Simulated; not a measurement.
# BeH2 (Ibam): the host for defect calculations

Before any defect goes in: BeH2 (Ibam) at rest, and how it screens a charge.

Calculated with an electronic-structure code; plane-wave PAW DFT, PBEsol; relaxation of the host's cell and atoms, in the first sound run; inputs show where later runs differ.

### Step 1. Set-up

The structure is orthorhombic, space group Ibam (No. 72). Conventional cell: a = 4.102 Å, b = 8.961 Å, c = 7.636 Å, α = 90.00°, β = 90.00°, γ = 90.00°. Be has 4 H at 1.43 Å nearest. Nearest to Be lie 4 H at 1.43 Å. Nearest to H lie 2 Be at 1.43 Å. Nearest to H lie 2 Be at 1.43 Å. Farther neighbours are not listed.

### Step 2. Host cell relaxation

Cell and atoms are relaxed together, until forces and stress fall under their thresholds.

cell/input.yaml

```yaml
crystal:
  lattice:
    - [-2.0508216, 4.480258, 3.8179129]
    - [2.0508216, -4.480258, 3.8179129]
    - [2.0508216, 4.480258, -3.8179129]
  atoms:
    - { symbol: Be, position: [0.25, 0.75, 0.5] }
    - { symbol: Be, position: [0.75, 0.25, 0.5] }
    - { symbol: Be, position: [0.16863063, 0.62182736, 0.79045798] }
    - { symbol: Be, position: [0.66863062, 0.87817264, 0.54680327] }
    - { symbol: Be, position: [0.33136937, 0.12182736, 0.45319673] }
    - { symbol: Be, position: [0.83136938, 0.37817264, 0.20954202] }
    - { symbol: H, position: [0.56318209, 0.37686836, 0.63663296] }
    - { symbol: H, position: [0.2597646, 0.07345087, 0.63663296] }
    - { symbol: H, position: [0.7597646, 0.12313164, 0.18631373] }
    - { symbol: H, position: [0.93681791, 0.57345087, 0.81368627] }
    - { symbol: H, position: [0.68851873, 0.2244509, 0.91296963] }
    - { symbol: H, position: [0.18851873, 0.2755491, 0.46406783] }
    - { symbol: H, position: [0.31148127, 0.7755491, 0.08703037] }
    - { symbol: H, position: [0.81148127, 0.7244509, 0.53593217] }
    - { symbol: H, position: [0.06318209, 0.42654913, 0.18631373] }
    - { symbol: H, position: [0.2402354, 0.87686836, 0.81368627] }
    - { symbol: H, position: [0.7402354, 0.92654913, 0.36336704] }
    - { symbol: H, position: [0.43681791, 0.62313164, 0.36336704] }
basis:
  ecutwfc: 420
  xc_grid: 2
hamiltonian:
  xc: pbesol
kpoints:
  mp_grid: { grid: [8, 8, 8] }
scf:
  occupations: { method: fixed }
  max_iter: 100
relax:
  f_tol: 0.005
  max_steps: 60
  cell: {}
output:
  forces: true
  stress: true
checkpoint:
  write: "../cell.run"
  compress: false
  write_wavefunctions: false
  write_every: 100000
```

The run is started by

```sh
$ dft run input.yaml --threads 2 --pin off --max-ram 3768MiB --backend cpu --events-out ev --progress --plain --runs-dir out
```

Numbers of over 12 decimals in the logs are rounded to 6 here.

Output:

```text
[... repeated set-up lines and file paths are left out, and long positions are rounded to six places ...]
Engine: dft, x86_64-unknown-linux-gnu
Pseudopotentials: kind: paw
Pseudopotential: Be, paw, valence charge 2, recommended cutoff 420 eV (normal), Be.paw
Pseudopotential: H, paw, valence charge 1, recommended cutoff 420 eV (normal), H.paw
Functional definition: PBEsol
  exchange = pbesol_x
  correlation = pbesol_c
Crystal: 18 atoms, lattice volume = 140.319 Å³
Basis set: ecut = 420 eV, 2761 PW (Γ), exchange–correlation on 90×90×90 points (8 copies of the dense FFT grid, shifted against one another)
Bands: 30, of which v1, the nominal top of the filled ones, is band 12 counted from 1 (11 counted from 0)
Symmetry: 8 space group operations
Space group: Ibam (ITA 72), of the structure as read, at distance tolerance 5.2e-5 Å
k-points: 95 of 512
Non-local potential: Be, projectors of the file, l = 0: 2, l = 1: 2, l = 2: 1
Non-local potential: H, projectors of the file, l = 0: 2, l = 1: 1
PAW form: soft (Blöchl's): semilocal exchange-correlation on the pseudo side does not see the compensation charge
PAW frozen core: Be, regenerated for the run's functional, and the local potential with it (the file was generated under x = pbe(κ = 0.804, μ = 0.219515), c = pbe(β = 0.066725))
PAW one-centre angular grid: Be, 110 points (default); XC on 64 Gauss nodes
PAW one-centre angular grid: H, 110 points (default); XC on 64 Gauss nodes
Initial density: superposition of atomic densities (neutral atoms: chi_scale 0, normalization atom), corrected by the library's trained network
Initial wavefunctions: pseudopotential atomic-orbital guess
Functional: x = pbesol(κ = 0.804, μ = 0.123457), c = pbesol(β = 0.046)
SCF iter   1: F=—  HF=-730.477866 eV  |F-HF|=—  |Δ(HF+E_count)|=         —  Δρ=8.53e-3  dr2=7.15e-2  ethr=1.77e-3  ⟨swp⟩=5.1  Hψ=12404  notcnv=0  defer=1342
preconditioner: auto → none  [insulator: Δε(μ)=5.180 eV  Ē_g=11.831 eV  n_scr=16 (ndim 8)  ℏωp=15.4 eV  f_vac=0.000  ε∞_Penn≈2.7]
SCF iter   2: F=—  HF=-730.463971 eV  |F-HF|=—  |Δ(HF+E_count)|=   1.39e-2  Δρ=3.36e-3  dr2=1.14e-2  ethr=2.98e-4  ⟨swp⟩=1.0  Hψ=3614  notcnv=0  defer=1346
SCF iter   3: F=—  HF=-730.462472 eV  |F-HF|=—  |Δ(HF+E_count)|=   1.50e-3  Δρ=2.15e-4  dr2=5.02e-5  ethr=4.74e-5  ⟨swp⟩=3.0  Hψ=3145  notcnv=0  defer=665
automatic band count: iteration 3 solves 21 bands in place of 30: the levels show a gap, and the empty bands left out lie too high to hold charge; the band table lists the bands solved (type scf.n_extra_bands for more)
SCF iter   4: F=—  HF=-730.462478 eV  |F-HF|=—  |Δ(HF+E_count)|=   6.43e-6  Δρ=6.91e-5  dr2=1.15e-5  ethr=2.09e-7  ⟨swp⟩=2.0  Hψ=2948  notcnv=0  defer=241
SCF iter   5: F=—  HF=-730.462478 eV  |F-HF|=—  |Δ(HF+E_count)|=   1.46e-7  Δρ=8.31e-6  dr2=1.28e-7  ethr=4.81e-8  ⟨swp⟩=2.3  Hψ=2777  notcnv=0  defer=242
SCF iter   6: F=-730.462478 eV  HF=-730.462478 eV  |F-HF|=9.21e-9  |Δ(HF+E_count)|=   1.57e-7  Δρ=1.90e-6  dr2=3.67e-9  ethr=4.17e-10  ⟨swp⟩=4.0  Hψ=5742  notcnv=0
SCF 1 converged in 6 iterations: F = -730.462478 eV  dr2 = 3.67e-9
  greatest PAW one-centre occupation: 0.372 electrons in one spin orbital (limit 2), on the Be atom at site 5 (counted from 0), in its partial waves of l = 0
relax step   1: F+E_penalty+E_count = -730.46247847 eV  Δ(F+E_penalty+E_count) = +0.000e0 eV  max|allowed force component| = 1.433e-1 eV/Å  Δτ_max = 0.0000 Å  P = -0.100 GPa  Ω = 140.319 Å³  (6 SCF iters, dr2 threshold 1.00e-7 eV, accepted)
[... the SCF cycles and remarks between the steps are left out from here to the last step ...]
relax step   2: F+E_penalty+E_count = -730.52187077 eV  Δ(F+E_penalty+E_count) = -5.939e-2 eV  max|allowed force component| = 8.061e-2 eV/Å  Δτ_max = 0.0450 Å  P = +0.086 GPa  Ω = 135.302 Å³  energy of the carried Pulay correction = +5.311e-3 eV  (5 SCF iters, dr2 threshold 1.28e-6 eV, accepted)
relax step   3: F+E_penalty+E_count = -730.54059565 eV  Δ(F+E_penalty+E_count) = -1.872e-2 eV  max|allowed force component| = 2.497e-2 eV/Å  Δτ_max = 0.0778 Å  P = +0.173 GPa  Ω = 131.297 Å³  energy of the carried Pulay correction = +9.693e-3 eV  (5 SCF iters, dr2 threshold 4.06e-7 eV, accepted)
relax step   4: F+E_penalty+E_count = -730.54110120 eV  Δ(F+E_penalty+E_count) = -5.055e-4 eV  max|allowed force component| = 8.618e-3 eV/Å  Δτ_max = 0.0168 Å  P = +0.002 GPa  Ω = 132.011 Å³  energy of the carried Pulay correction = +8.902e-3 eV  (5 SCF iters, dr2 threshold 2.32e-7 eV, accepted)
relax step   5: F+E_penalty+E_count = -730.54109162 eV  Δ(F+E_penalty+E_count) = +9.576e-6 eV  max|allowed force component| = 1.493e-3 eV/Å  Δτ_max = 0.0025 Å  P = -0.003 GPa  Ω = 132.085 Å³  energy of the carried Pulay correction = +8.821e-3 eV  (5 SCF iters, dr2 threshold 8.00e-9 eV, accepted)
relax step   6: F+E_penalty+E_count = -730.53381842 eV  Δ(F+E_penalty+E_count) = +7.273e-3 eV  max|allowed force component| = 1.829e-3 eV/Å  Δτ_max = 0.0000 Å  P = -0.055 GPa  Ω = 132.085 Å³  stress off target by 6.47e-2 GPa  SCF on the basis re-selected at this cell (its energy is not comparable with the rows above)  (4 SCF iters)
relax step   7: F+E_penalty+E_count = -730.53419344 eV  Δ(F+E_penalty+E_count) = -3.750e-4 eV  max|allowed force component| = 3.783e-4 eV/Å  Δτ_max = 0.0025 Å  P = -0.004 GPa  Ω = 131.802 Å³  energy of the carried Pulay correction = +3.062e-4 eV  (5 SCF iters, dr2 threshold 1.05e-8 eV, accepted)
iter 1 solved again at ethr=5.23e-7 eV; its pass at ethr=3.10e-3 eV (dr2=1.26e-4 eV) is discarded
SCF iter   1: F=—  HF=-730.533903 eV  |F-HF|=—  |Δ(HF+E_count)|=         —  Δρ=7.64e-6  dr2=7.57e-9  ethr=5.23e-7  ⟨swp⟩=2.9  Hψ=17276  notcnv=0  defer=1510
eigensolver tolerance schedule: the retry pair's looser diagonalisation over-reported the residual by 16573.14 of it (diagonalisation noise at an unbounded share of the residual, at the tolerance the schedule requests for it); [...]
SCF iter   2: F=—  HF=-730.533863 eV  |F-HF|=—  |Δ(HF+E_count)|=   4.01e-5  Δρ=3.91e-6  dr2=1.94e-9  ethr=3.16e-11  ⟨swp⟩=3.0  Hψ=3505  notcnv=0  defer=1332
SCF iter   3: F=-730.533863 eV  HF=-730.533863 eV  |F-HF|=4.18e-11  |Δ(HF+E_count)|=   1.10e-8  Δρ=2.40e-7  dr2=8.14e-11  ethr=1.00e-12  ⟨swp⟩=2.9  Hψ=7575  notcnv=0
SCF 8 converged in 3 iterations: F = -730.533863 eV  dr2 = 8.14e-11
relax step   8: F+E_penalty+E_count = -730.53386320 eV  Δ(F+E_penalty+E_count) = +3.302e-4 eV  max|allowed force component| = 3.802e-4 eV/Å  Δτ_max = 0.0000 Å  P = -0.005 GPa  Ω = 131.802 Å³  stress off target by 1.13e-2 GPa  SCF on the basis re-selected at this cell (its energy is not comparable with the rows above)  (3 SCF iters)
basis re-selected at this cell: Δ(F+E_penalty+E_count) = +3.302e-4 eV, ΔP = -0.001 GPa vs the last step (what re-selecting the basis moved, of the pressure what is left beyond the Pulay correction that the steps carried, after the strain that the cell walked [...]
SCF converged after 3 iterations
Free energy (F): -730.533863 eV
Harris-Foulkes:  -730.533863 eV  (|F-HF|=4.18e-11)
Internal energy: -730.533863 eV  (E = F + TS)
E sigma→0 (E₀):  -730.533863 eV
Fermi energy:    -0.952593 eV
--- Per-component energies (eV) ---
  E_band       = -83.680641
  E_kinetic    = 283.709170
  E_local      = -253.953494  (includes V_loc(G=0)·N_el)
  E_nonlocal   = 46.232342
  E_hartree    = 57.606598
  E_xc         = -220.590424
  E_vxc        = -258.783206  (∫ρ·V_xc dr)
  E_paw        = -349.595895  (= ΣΔE_a)
  E_vpaw       = -16.083005  (= ΣTr[D̂ρ^β])
  E_aug_tail   = -0.015595  (compensation charges beyond the density's cutoff)
  E_ewald      = -293.983754
  E_core_change = 0.057188  (= ΣΔE_core)
  E_smearing   = -0.000000  (= −TS)
  E_closure    = 0.000000  (closes the sum)
  Σ components = -730.533863   (vs F -730.533863, Δ=0.00e0)
--- Forces (eV/Å), atoms counted from 1 ---
  atom   1  Be    -0.00000000     0.00000000     0.00000000
  atom   2  Be     0.00000000    -0.00000000    -0.00000000
  atom   3  Be    -0.00037892     0.00003396    -0.00000000
  atom   4  Be     0.00037892     0.00003396    -0.00000000
  atom   5  Be    -0.00037892    -0.00003396     0.00000000
  atom   6  Be     0.00037892    -0.00003396     0.00000000
  atom   7  H      0.00001798    -0.00010328     0.00018657
  atom   8  H      0.00001798    -0.00010328    -0.00018657
  atom   9  H     -0.00001798    -0.00010328    -0.00018657
  atom  10  H      0.00001798     0.00010328    -0.00018657
  atom  11  H     -0.00028948    -0.00038018    -0.00000000
  atom  12  H      0.00028948    -0.00038018     0.00000000
  atom  13  H      0.00028948     0.00038018     0.00000000
  atom  14  H     -0.00028948     0.00038018    -0.00000000
  atom  15  H     -0.00001798    -0.00010328     0.00018657
  atom  16  H      0.00001798     0.00010328     0.00018657
  atom  17  H     -0.00001798     0.00010328     0.00018657
  atom  18  H     -0.00001798     0.00010328    -0.00018657
  max |Σ_I F_I| component: 6.94e-18 eV/Å
--- Stress (GPa, compression-positive) ---
       -0.011263      -0.000000      -0.000000
       -0.000000      -0.002785       0.000000
       -0.000000       0.000000      -0.001829
  P = ⅓ Tr σ = -0.0053 GPa (-0.053 kbar)
--- Relaxed structure (6 steps of the walk, 6 accepted, 2 SCFs on fresh bases) ---
  F+E_penalty+E_count = -730.53386320 eV   max|allowed force component| = 3.802e-4 eV/Å   (the final SCF, on the basis selected at the relaxed cell)
  cell:  # Å, volume = 131.8017 Å³
    - [-1.996663, 4.378680, 3.768886]
    - [1.996663, -4.378680, 3.768886]
    - [1.996663, 4.378680, -3.768886]
  atoms:
    - { symbol: Be, position: [0.25, 0.75, 0.500000] }
    - { symbol: Be, position: [0.750000, 0.250000, 0.500000] }
    - { symbol: Be, position: [0.168093, 0.618725, 0.786819] }
    - { symbol: Be, position: [0.668093, 0.881275, 0.549368] }
    - { symbol: Be, position: [0.331907, 0.118725, 0.450632] }
    - { symbol: Be, position: [0.831907, 0.381275, 0.213181] }
    - { symbol: H, position: [0.564445, 0.394632, 0.651086] }
    - { symbol: H, position: [0.256454, 0.086641, 0.651086] }
    - { symbol: H, position: [0.756454, 0.105368, 0.169813] }
    - { symbol: H, position: [0.935555, 0.586641, 0.830187] }
    - { symbol: H, position: [0.680271, 0.241110, 0.921381] }
    - { symbol: H, position: [0.180271, 0.258890, 0.439161] }
    - { symbol: H, position: [0.319729, 0.758890, 0.078619] }
    - { symbol: H, position: [0.819729, 0.741110, 0.560839] }
    - { symbol: H, position: [0.064445, 0.413359, 0.169813] }
    - { symbol: H, position: [0.243546, 0.894632, 0.830187] }
    - { symbol: H, position: [0.743546, 0.913359, 0.348914] }
    - { symbol: H, position: [0.435555, 0.605368, 0.348914] }
```

It took 18 s on 2 threads of AMD EPYC 9R45, shared host; peak memory 0.72 GiB.

The steps of the relaxation:

| step | energy less that of the first step (eV) | largest force component (eV/Å) | pressure (GPa) | volume (Å³) |
| --- | --- | --- | --- | --- |
| 1 | 0.0000 | 0.1433 | -0.10 | 140.32 |
| 2 | -0.0594 | 0.0806 | 0.09 | 135.30 |
| 3 | -0.0781 | 0.0250 | 0.17 | 131.30 |
| 4 | -0.0786 | 0.0086 | 0.00 | 132.01 |
| 5 | -0.0786 | 0.0015 | 0.00 | 132.08 |
| 6 | -0.0713 | 0.0018 | -0.06 | 132.08 |
| 7 | -0.0717 | 0.0004 | 0.00 | 131.80 |
| 8* | -0.0714 | 0.0004 | -0.01 | 131.80 |

Relaxation steps marked * repeat the geometry before them on a plane-wave basis chosen anew for their cell, so energy and pressure can jump there. The log counts 2 steps on a newly chosen plane-wave basis, not all of them marked here; energy and pressure can jump at such steps.

The run keeps the 8 symmetry operations that it works with, so distortions that break them were not tested.

| conventional cell, symmetrised | before | after | change |
| --- | --- | --- | --- |
| a (Å) | 4.102 | 3.993 | -2.6 % |
| b (Å) | 8.961 | 8.757 | -2.3 % |
| c (Å) | 7.636 | 7.538 | -1.3 % |
| volume (Å³/atom) | 7.80 | 7.32 | -6.1 % |

The atoms that moved most (Å, as changes of fractional coordinates times the final cell):

| atom | dx | dy | dz | length |
| --- | --- | --- | --- | --- |
| H11 | 0.067 | -0.072 | 0.000 | 0.098 |
| H14 | 0.067 | 0.072 | 0.000 | 0.098 |
| H12 | -0.067 | -0.072 | 0.000 | 0.098 |
| H13 | -0.067 | 0.072 | 0.000 | 0.098 |
| H17 | -0.062 | 0.009 | 0.017 | 0.065 |
| H7 | 0.062 | -0.009 | 0.017 | 0.065 |
| H8 | 0.062 | -0.009 | -0.017 | 0.065 |
| H15 | -0.062 | -0.009 | 0.017 | 0.065 |

Numbers from this step:

```
pressure : -0.005292 GPa
```

The relaxation ends with a largest force component of 3.8e-4 eV/Å and a pressure of -0.01 GPa.

(Continued in part 2 of 2.)

[Logs are printed without paths, hosts, clocks, repeated set-up lines and the standing remarks that a program may print on its own settings, such as how far it seeks lower states.]

[Hosts, paths, dates, database ids (printed as entryN), source tags and the programs' standing remarks are cut or masked in the printed files.]

[Runs of the host that timed out are not shown.]

[For some hosts the program warned that the k-mesh of the response run may be too coarse for force constants and the static dielectric constant; such warnings are not always shown.]
